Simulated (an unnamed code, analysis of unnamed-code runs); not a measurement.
# The substitutional impurity Y_Al in Al2O3 (R-3c) at charge 0

Aim: the structure, spin and electronic states of Y_Al in Al2O3 (R-3c) with charge 0. The model is a cell of 80 host atoms with 1 Al taken out and 1 Y put in.

Calculated with the unnamed code; plane-wave PAW DFT, PBE; relaxation and single points of a defect supercell.

## 1. The starting structure

The cell holds 80 atoms: 31 Al, 1 Y and 48 O. Its edges and angles: a = 10.361 Å, b = 10.361 Å, c = 10.361 Å, α = 55.3°, β = 55.3°, γ = 55.3°. It derives from Al2O3 (space group R-3c). Nearest the centre at fractional (0.426, 0.426, 0.426): Y2 at 0.00 Å, O49 at 1.87 Å, O26 at 1.87 Å, O20 at 1.87 Å, O18 at 1.99 Å, O25 at 1.99 Å, O47 at 1.99 Å, Al1 at 2.68 Å.

Screening for the image-charge correction: ε∞ = (3.29, 3.29, 3.26), ε0 = (9.66, 9.66, 11.75), from a response run on this crystal (DFPT, PBEsol) at that run's own cell.

The cell's shortest repeat is 9.6 Å.

## 2. Relaxation, PBE

Random displacements of about 0.05 Å break the site symmetry at the start, so that the relaxation can reach a distorted minimum if there is one. Forces are taken at the zone centre alone.

The input, q0.relax_smeared/input.yaml:

```yaml
crystal:
  lattice:
    - [4.80788353, 2.77583285, 8.7484142]
    - [-4.80788353, 2.77583285, 8.7484142]
    - [0.0, -5.5516657, 8.7484142]
  atoms:
    - { symbol: Al, position: [0.32394385, 0.32394385, 0.32394385] }
    - { symbol: "Y", position: [0.42605615, 0.42605615, 0.42605615] }
    - { symbol: Al, position: [0.07394385, 0.07394385, 0.07394385] }
    - { symbol: Al, position: [0.17605615, 0.17605615, 0.17605615] }
    - { symbol: O, position: [0.22192543, 0.02807457, 0.375] }
    - { symbol: O, position: [0.47192543, 0.125, 0.27807457] }
    - { symbol: O, position: [0.02807457, 0.375, 0.22192543] }
    - { symbol: O, position: [0.375, 0.22192543, 0.02807457] }
    - { symbol: O, position: [0.125, 0.27807457, 0.47192543] }
    - { symbol: O, position: [0.27807457, 0.47192543, 0.125] }
    - { symbol: Al, position: [0.32394385, 0.32394385, 0.82394385] }
    - { symbol: Al, position: [0.42605615, 0.42605615, 0.92605615] }
    - { symbol: Al, position: [0.07394385, 0.07394385, 0.57394385] }
    - { symbol: Al, position: [0.17605615, 0.17605615, 0.67605615] }
    - { symbol: O, position: [0.22192543, 0.02807457, 0.875] }
    - { symbol: O, position: [0.47192543, 0.125, 0.77807457] }
    - { symbol: O, position: [0.02807457, 0.375, 0.72192543] }
    - { symbol: O, position: [0.375, 0.22192543, 0.52807457] }
    - { symbol: O, position: [0.125, 0.27807457, 0.97192543] }
    - { symbol: O, position: [0.27807457, 0.47192543, 0.625] }
    - { symbol: Al, position: [0.32394385, 0.82394385, 0.32394385] }
    - { symbol: Al, position: [0.42605615, 0.92605615, 0.42605615] }
    - { symbol: Al, position: [0.07394385, 0.57394385, 0.07394385] }
    - { symbol: Al, position: [0.17605615, 0.67605615, 0.17605615] }
    - { symbol: O, position: [0.22192543, 0.52807457, 0.375] }
    - { symbol: O, position: [0.47192543, 0.625, 0.27807457] }
    - { symbol: O, position: [0.02807457, 0.875, 0.22192543] }
    - { symbol: O, position: [0.375, 0.72192543, 0.02807457] }
    - { symbol: O, position: [0.125, 0.77807457, 0.47192543] }
    - { symbol: O, position: [0.27807457, 0.97192543, 0.125] }
    - { symbol: Al, position: [0.32394385, 0.82394385, 0.82394385] }
    - { symbol: Al, position: [0.42605615, 0.92605615, 0.92605615] }
    - { symbol: Al, position: [0.07394385, 0.57394385, 0.57394385] }
    - { symbol: Al, position: [0.17605615, 0.67605615, 0.67605615] }
    - { symbol: O, position: [0.22192543, 0.52807457, 0.875] }
    - { symbol: O, position: [0.47192543, 0.625, 0.77807457] }
    - { symbol: O, position: [0.02807457, 0.875, 0.72192543] }
    - { symbol: O, position: [0.375, 0.72192543, 0.52807457] }
    - { symbol: O, position: [0.125, 0.77807457, 0.97192543] }
    - { symbol: O, position: [0.27807457, 0.97192543, 0.625] }
    - { symbol: Al, position: [0.82394385, 0.32394385, 0.32394385] }
    - { symbol: Al, position: [0.92605615, 0.42605615, 0.42605615] }
    - { symbol: Al, position: [0.57394385, 0.07394385, 0.07394385] }
    - { symbol: Al, position: [0.67605615, 0.17605615, 0.17605615] }
    - { symbol: O, position: [0.72192543, 0.02807457, 0.375] }
    - { symbol: O, position: [0.97192543, 0.125, 0.27807457] }
    - { symbol: O, position: [0.52807457, 0.375, 0.22192543] }
    - { symbol: O, position: [0.875, 0.22192543, 0.02807457] }
    - { symbol: O, position: [0.625, 0.27807457, 0.47192543] }
    - { symbol: O, position: [0.77807457, 0.47192543, 0.125] }
    - { symbol: Al, position: [0.82394385, 0.32394385, 0.82394385] }
    - { symbol: Al, position: [0.92605615, 0.42605615, 0.92605615] }
    - { symbol: Al, position: [0.57394385, 0.07394385, 0.57394385] }
    - { symbol: Al, position: [0.67605615, 0.17605615, 0.67605615] }
    - { symbol: O, position: [0.72192543, 0.02807457, 0.875] }
    - { symbol: O, position: [0.97192543, 0.125, 0.77807457] }
    - { symbol: O, position: [0.52807457, 0.375, 0.72192543] }
    - { symbol: O, position: [0.875, 0.22192543, 0.52807457] }
    - { symbol: O, position: [0.625, 0.27807457, 0.97192543] }
    - { symbol: O, position: [0.77807457, 0.47192543, 0.625] }
    - { symbol: Al, position: [0.82394385, 0.82394385, 0.32394385] }
    - { symbol: Al, position: [0.92605615, 0.92605615, 0.42605615] }
    - { symbol: Al, position: [0.57394385, 0.57394385, 0.07394385] }
    - { symbol: Al, position: [0.67605615, 0.67605615, 0.17605615] }
    - { symbol: O, position: [0.72192543, 0.52807457, 0.375] }
    - { symbol: O, position: [0.97192543, 0.625, 0.27807457] }
    - { symbol: O, position: [0.52807457, 0.875, 0.22192543] }
    - { symbol: O, position: [0.875, 0.72192543, 0.02807457] }
    - { symbol: O, position: [0.625, 0.77807457, 0.47192543] }
    - { symbol: O, position: [0.77807457, 0.97192543, 0.125] }
    - { symbol: Al, position: [0.82394385, 0.82394385, 0.82394385] }
    - { symbol: Al, position: [0.92605615, 0.92605615, 0.92605615] }
    - { symbol: Al, position: [0.57394385, 0.57394385, 0.57394385] }
    - { symbol: Al, position: [0.67605615, 0.67605615, 0.67605615] }
    - { symbol: O, position: [0.72192543, 0.52807457, 0.875] }
    - { symbol: O, position: [0.97192543, 0.625, 0.77807457] }
    - { symbol: O, position: [0.52807457, 0.875, 0.72192543] }
    - { symbol: O, position: [0.875, 0.72192543, 0.52807457] }
    - { symbol: O, position: [0.625, 0.77807457, 0.97192543] }
    - { symbol: O, position: [0.77807457, 0.97192543, 0.625] }
  host:
    repeats: [2, 2, 2]
    atoms:
      - { symbol: Al, position: [0.64788771, 0.64788771, 0.64788771] }
      - { symbol: Al, position: [0.85211229, 0.85211229, 0.85211229] }
      # ... 8 more atoms of the perfect host
basis:
  ecutwfc: 420
  xc_grid: 2
hamiltonian:
  xc: pbe
  pseudopotentials: { kind: paw, paw: { folder: soft_1 } }
kpoints:
  mp_grid: { grid: [1, 1, 1] }
scf:
  occupations: { method: fermi_dirac, width: 0.01 }
  max_iter: 80
output:
  forces: true
  charged_corrections:
    epsilon: [3.29, 3.29, 3.26]
    static_epsilon: [9.66, 9.66, 11.75]
    defect_position: [0.426056, 0.426056, 0.426056]
relax:
  f_tol: 0.01
  max_steps: 80
  random_displacement: { amplitude: 0.05, seed: 467 }
checkpoint:
  write: "../q0.relax_smeared.run"
  compress: false
  write_wavefunctions: true
  write_every: 100000
```

Launch:

```bash
$ dft run input.yaml --threads 4 --pin off --max-ram 7536MiB --backend cpu --events-out ev --progress --plain --runs-dir out
```

Numbers of over 12 decimals in the logs are rounded to 6 here.

The log of the run:

```text
[... repeated set-up lines and file paths are left out, and long positions are rounded to six places ...]
Engine: dft, aarch64-unknown-linux-gnu
Pseudopotentials: kind: paw
Pseudopotential: Al, paw, valence charge 3, recommended cutoff 420 eV (normal), soft_1/Al.paw
Pseudopotential: Y, paw, valence charge 11, recommended cutoff 420 eV (normal), soft_1/Y.paw
Pseudopotential: O, paw, valence charge 6, recommended cutoff 420 eV (normal), soft_1/O.paw
Functional definition: PBE
  parameter kappa = 0.804
  parameter beta = 0.066725
  exchange = pbe_x(kappa = kappa, mu = beta*pi^2/3)
  correlation = pbe_c(beta = beta)
Crystal: 80 atoms, lattice volume = 700.532 Å³
Basis set: ecut = 420 eV, 13721 PW (Γ), exchange–correlation on 144×144×144 points (8 copies of the dense FFT grid, shifted against one another)
Bands: 276, of which v1, the nominal top of the filled ones, is band 196 counted from 1 (195 counted from 0)
Symmetry: 1 space group operations
k-points: 1
Non-local potential: Al, projectors of the file, l = 0: 2, l = 1: 2, l = 2: 1
Non-local potential: Y, projectors of the file, l = 0: 3, l = 1: 2, l = 2: 2, l = 3: 1
Non-local potential: O, projectors of the file, l = 0: 2, l = 1: 2, l = 2: 1
PAW form: soft (Blöchl's): semilocal exchange-correlation on the pseudo side does not see the compensation charge
PAW one-centre angular grid: Al, 110 points (default); XC on 64 Gauss nodes
PAW one-centre angular grid: Y, 590 points (default); XC on 64 Gauss nodes
PAW one-centre angular grid: O, 110 points (default); XC on 64 Gauss nodes
Initial density: superposition of atomic densities (chi_scale 0.1, normalization cell, long waves kept (reshape's long-wave potential 0.28 eV rms))
Initial wavefunctions: pseudopotential atomic-orbital guess
Functional: x = pbe(κ = 0.804, μ = 0.219515), c = pbe(β = 0.066725)
SCF iter   1: F=—  HF=-47896.172111 eV  |F-HF|=—  |Δ(HF+E_count)|=         —  Δρ=1.28e-1  dr2=1.23e2  ethr=3.10e-3  ⟨swp⟩=7.0  Hψ=1298  notcnv=0  defer=22
preconditioner: auto → Resta (q_TF=auto, 2.477 Å⁻¹)  ε∞=3.4  [insulator: Δε(μ)=4.488 eV  Ē_g=18.054 eV  σ=0.010 eV  W_gap=1.00  n_scr=174 (ndim 8)  ℏωp=27.7 eV  f_vac=0.000  D(μ)=0.00/eV (n_scr^D=0)  ε∞_Penn≈3.4]
SCF iter   2: F=—  HF=-47863.393131 eV  |F-HF|=—  |Δ(HF+E_count)|=    3.28e1  Δρ=4.35e-2  dr2=1.15e1  ethr=3.10e-3  ⟨swp⟩=3.0  Hψ=522  notcnv=0  defer=76
SCF iter   3: F=—  HF=-47860.957364 eV  |F-HF|=—  |Δ(HF+E_count)|=    2.44e0  Δρ=2.04e-2  dr2=2.32e0  ethr=2.94e-3  ⟨swp⟩=3.0  Hψ=333  notcnv=0  defer=74
SCF iter   4: F=—  HF=-47860.707109 eV  |F-HF|=—  |Δ(HF+E_count)|=   2.50e-1  Δρ=3.63e-3  dr2=5.88e-2  ethr=5.91e-4  ⟨swp⟩=4.0  Hψ=412  notcnv=0  defer=74
SCF iter   5: F=—  HF=-47860.731878 eV  |F-HF|=—  |Δ(HF+E_count)|=   2.48e-2  Δρ=1.43e-3  dr2=1.02e-2  ethr=1.50e-5  ⟨swp⟩=3.0  Hψ=467  notcnv=0  defer=74
SCF iter   6: F=—  HF=-47860.731988 eV  |F-HF|=—  |Δ(HF+E_count)|=   1.09e-4  Δρ=4.40e-4  dr2=9.99e-4  ethr=2.61e-6  ⟨swp⟩=3.0  Hψ=406  notcnv=0  defer=74
SCF iter   7: F=—  HF=-47860.733148 eV  |F-HF|=—  |Δ(HF+E_count)|=   1.16e-3  Δρ=9.98e-5  dr2=7.08e-5  ethr=2.55e-7  ⟨swp⟩=2.0  Hψ=404  notcnv=0  defer=74
SCF iter   8: F=—  HF=-47860.733195 eV  |F-HF|=—  |Δ(HF+E_count)|=   4.75e-5  Δρ=6.02e-5  dr2=1.94e-5  ethr=1.81e-8  ⟨swp⟩=2.0  Hψ=397  notcnv=0  defer=74
SCF iter   9: F=-47860.733194 eV  HF=-47860.733194 eV  |F-HF|=1.07e-8  |Δ(HF+E_count)|=   1.12e-6  Δρ=1.29e-5  dr2=8.80e-7  ethr=6.38e-10  ⟨swp⟩=3.0  Hψ=972  notcnv=0
SCF 1 converged in 9 iterations: F = -47860.733194 eV  dr2 = 8.80e-7
  greatest PAW one-centre occupation: 0.996 electrons in one spin orbital (limit 2), on the Y atom at site 1 (counted from 0), in its partial waves of l = 0
relax step   1: F+E_penalty+E_count = -47860.73319413 eV  Δ(F+E_penalty+E_count) = +0.000e0 eV  max|allowed force component| = 1.000e1 eV/Å  Δτ_max = 0.0000 Å  (9 SCF iters, dr2 threshold 2.50e-6 eV, accepted)
[... the SCF cycles and remarks between the steps are left out from here to the last step ...]
relax step   2: F+E_penalty+E_count = -47865.74256517 eV  Δ(F+E_penalty+E_count) = -5.009e0 eV  max|allowed force component| = 1.922e0 eV/Å  Δτ_max = 0.1951 Å  (6 SCF iters, dr2 threshold 1.00e-4 eV, accepted)
relax step   3: F+E_penalty+E_count = -47866.94342143 eV  Δ(F+E_penalty+E_count) = -1.201e0 eV  max|allowed force component| = 5.316e-1 eV/Å  Δτ_max = 0.2000 Å  (6 SCF iters, dr2 threshold 1.00e-4 eV, accepted)
relax step   4: F+E_penalty+E_count = -47867.08139099 eV  Δ(F+E_penalty+E_count) = -1.380e-1 eV  max|allowed force component| = 1.101e-1 eV/Å  Δτ_max = 0.0494 Å  (5 SCF iters, dr2 threshold 1.77e-5 eV, accepted)
relax step   5: F+E_penalty+E_count = -47867.08691218 eV  Δ(F+E_penalty+E_count) = -5.521e-3 eV  max|allowed force component| = 7.611e-3 eV/Å  Δτ_max = 0.0070 Å  (5 SCF iters, dr2 threshold 7.57e-7 eV, accepted)
iter 1 solved again at ethr=7.06e-11 eV; its pass at ethr=3.10e-3 eV (dr2=2.77e-7 eV) is discarded
SCF iter   1: F=—  HF=-47867.086945 eV  |F-HF|=—  |Δ(HF+E_count)|=         —  Δρ=7.17e-6  dr2=2.77e-7  ethr=7.06e-11  ⟨swp⟩=1.0  Hψ=768  notcnv=0  defer=76
SCF iter   2: F=-47867.086912 eV  HF=-47867.086912 eV  |F-HF|=1.99e-8  |Δ(HF+E_count)|=   3.31e-5  Δρ=2.96e-6  dr2=5.88e-8  ethr=2.55e-11  ⟨swp⟩=2.0  Hψ=867  notcnv=0
SCF 6 converged in 2 iterations: F = -47867.086912 eV  dr2 = 5.88e-8
relax step   6: F+E_penalty+E_count = -47867.08691229 eV  Δ(F+E_penalty+E_count) = -1.054e-7 eV  max|allowed force component| = 7.591e-3 eV/Å  Δτ_max = 0.0000 Å  (2 SCF iters, accepted)
NSCF: frozen V_eff on 1 k-points
the band table was solved once a step of the walk had ended and its energy, with any forces and stress, was formed, with the checks that follow a solve (1338 applications of the Hamiltonian). They found nothing against the state; [...]
SCF converged after 2 iterations
Free energy (F): -47867.086912 eV
Harris-Foulkes:  -47867.086912 eV  (|F-HF|=1.99e-8)
Internal energy: -47867.086912 eV  (E = F + TS)
E sigma→0 (E₀):  -47867.086912 eV
Fermi energy:    10.676547 eV
--- Per-component energies (eV) ---
  E_band       = 404.550779
  E_kinetic    = 9411.441408
  E_local      = -16370.253439  (includes V_loc(G=0)·N_el)
  E_nonlocal   = 2823.109972
  E_hartree    = 6212.499342
  E_xc         = -4875.852316
  E_vxc        = -5621.208666  (∫ρ·V_xc dr)
  E_paw        = -25207.438469  (= ΣΔE_a)
  E_vpaw       = -2263.576005  (= ΣTr[D̂ρ^β])
  E_aug_tail   = 0.038026  (compensation charges beyond the density's cutoff)
  E_ewald      = -19860.631435
  E_smearing   = -0.000000  (= −TS)
  E_closure    = 0.000000  (closes the sum)
  Σ components = -47867.086912   (vs F -47867.086912, Δ=0.00e0)
--- Forces (eV/Å), atoms counted from 1 ---
  atom   1  Al    -0.00211850    -0.00081713     0.00453695
  atom   2  Y     -0.00288864     0.00009856     0.00759113
  [... 15 atoms left out ...]
  atom  18  O      0.00162738    -0.00184715    -0.00242240
  [... 1 atom left out ...]
  atom  20  O      0.00423012    -0.00150898    -0.00058138
  [... 4 atoms left out ...]
  atom  25  O     -0.00080224    -0.00132517    -0.00169670
  atom  26  O     -0.00331443    -0.00517898    -0.00238738
  [... 6 atoms left out ...]
  atom  33  Al    -0.00340769     0.00029478     0.00557947
  [... 13 atoms left out ...]
  atom  47  O      0.00270576     0.00271433    -0.00198602
  [... 1 atom left out ...]
  atom  49  O     -0.00426171     0.00241447    -0.00132317
  [... 13 atoms left out ...]
  atom  63  Al     0.00306910     0.00341434     0.00673149
  [... 17 atoms left out ...]
  max |Σ_I F_I| component: 3.64e-5 eV/Å
--- Band table (eV) ---
  k-point 0: bands = ["-31.1158", "-12.4278", "-12.4273", "-11.9533", [... 268 left out ...] "20.3806", "20.4261", "20.5435", "20.5444"]
--- Relaxed structure (6 steps of the walk, 6 accepted, 0 SCFs on fresh bases) ---
  F+E_penalty+E_count = -47867.08691229 eV   max|allowed force component| = 7.591e-3 eV/Å
  atoms:
    - { symbol: Al, position: [0.325455, 0.325729, 0.324431] }
    - { symbol: Y, position: [0.437507, 0.437706, 0.436402] }
    [... 15 atoms left out ...]
    - { symbol: O, position: [0.378667, 0.209324, 0.528969] }
    [... 1 atom left out ...]
    - { symbol: O, position: [0.247060, 0.472817, 0.658437] }
    [... 4 atoms left out ...]
    - { symbol: O, position: [0.209069, 0.530265, 0.377608] }
    - { symbol: O, position: [0.472616, 0.659747, 0.245964] }
    [... 6 atoms left out ...]
    - { symbol: Al, position: [0.064526, 0.574906, 0.578068] }
    [... 13 atoms left out ...]
    - { symbol: O, position: [0.529961, 0.378945, 0.208021] }
    [... 1 atom left out ...]
    - { symbol: O, position: [0.659511, 0.247261, 0.471577] }
    [... 13 atoms left out ...]
    - { symbol: Al, position: [0.574634, 0.579396, 0.063475] }
    [... 17 atoms left out ...]
```

Wall time 27 s (4 threads of Arm Neoverse V1, shared host); peak memory 1 GiB; 1.7 min of CPU time.

The steps of the relaxation:

| step | energy less that of the first step (eV) | largest force component (eV/Å) |
| --- | --- | --- |
| 1 | 0.0000 | 9.9998 |
| 2 | -5.0094 | 1.9220 |
| 3 | -6.2102 | 0.5316 |
| 4 | -6.3482 | 0.1101 |
| 5 | -6.3537 | 0.0076 |
| 6 | -6.3537 | 0.0076 |

The atoms that moved most (Å, from the sites as typed, ahead of the random displacement, the mean shift of all atoms taken out):

| atom | dx | dy | dz | length |
| --- | --- | --- | --- | --- |
| O49 | 0.315 | 0.006 | 0.036 | 0.317 |
| O26 | -0.163 | 0.270 | 0.036 | 0.317 |
| O20 | -0.152 | -0.276 | 0.036 | 0.317 |
| Y2 | 0.000 | 0.000 | 0.300 | 0.300 |
| O47 | -0.009 | 0.087 | -0.064 | 0.108 |
| O25 | -0.071 | -0.051 | -0.063 | 0.108 |
| O18 | 0.079 | -0.036 | -0.063 | 0.108 |
| Al41 | 0.067 | 0.041 | 0.033 | 0.085 |

The largest force component ends at 0.0076 eV/Å, within the tolerance of 0.01 eV/Å. The energy fell by 6.35 eV, counted from the randomly displaced start.

Neighbours of Y2 at the end:

| atom | distance (Å) |
| --- | --- |
| O49 | 2.070 |
| O20 | 2.070 |
| O26 | 2.070 |
| O47 | 2.298 |
| O18 | 2.299 |
| O25 | 2.299 |
| Al1 | 2.939 |
| Al63 | 2.961 |
| Al53 | 2.961 |
| Al33 | 2.962 |

(Part 1 of 3 ends here.)

[Logs are printed without paths, hosts, clocks, repeated set-up lines and the standing remarks that a program may print on its own settings, such as how far it seeks lower states.]

[Hosts, paths, dates, database ids (printed as entryN), source tags and the programs' standing remarks are cut or masked in the printed files.]

[A defect's name tells the site on which it was built; relaxed atoms can leave that site.]

[For some hosts the program warned that the k-mesh of the response run may be too coarse for force constants and the static dielectric constant; such warnings are not shown here.]
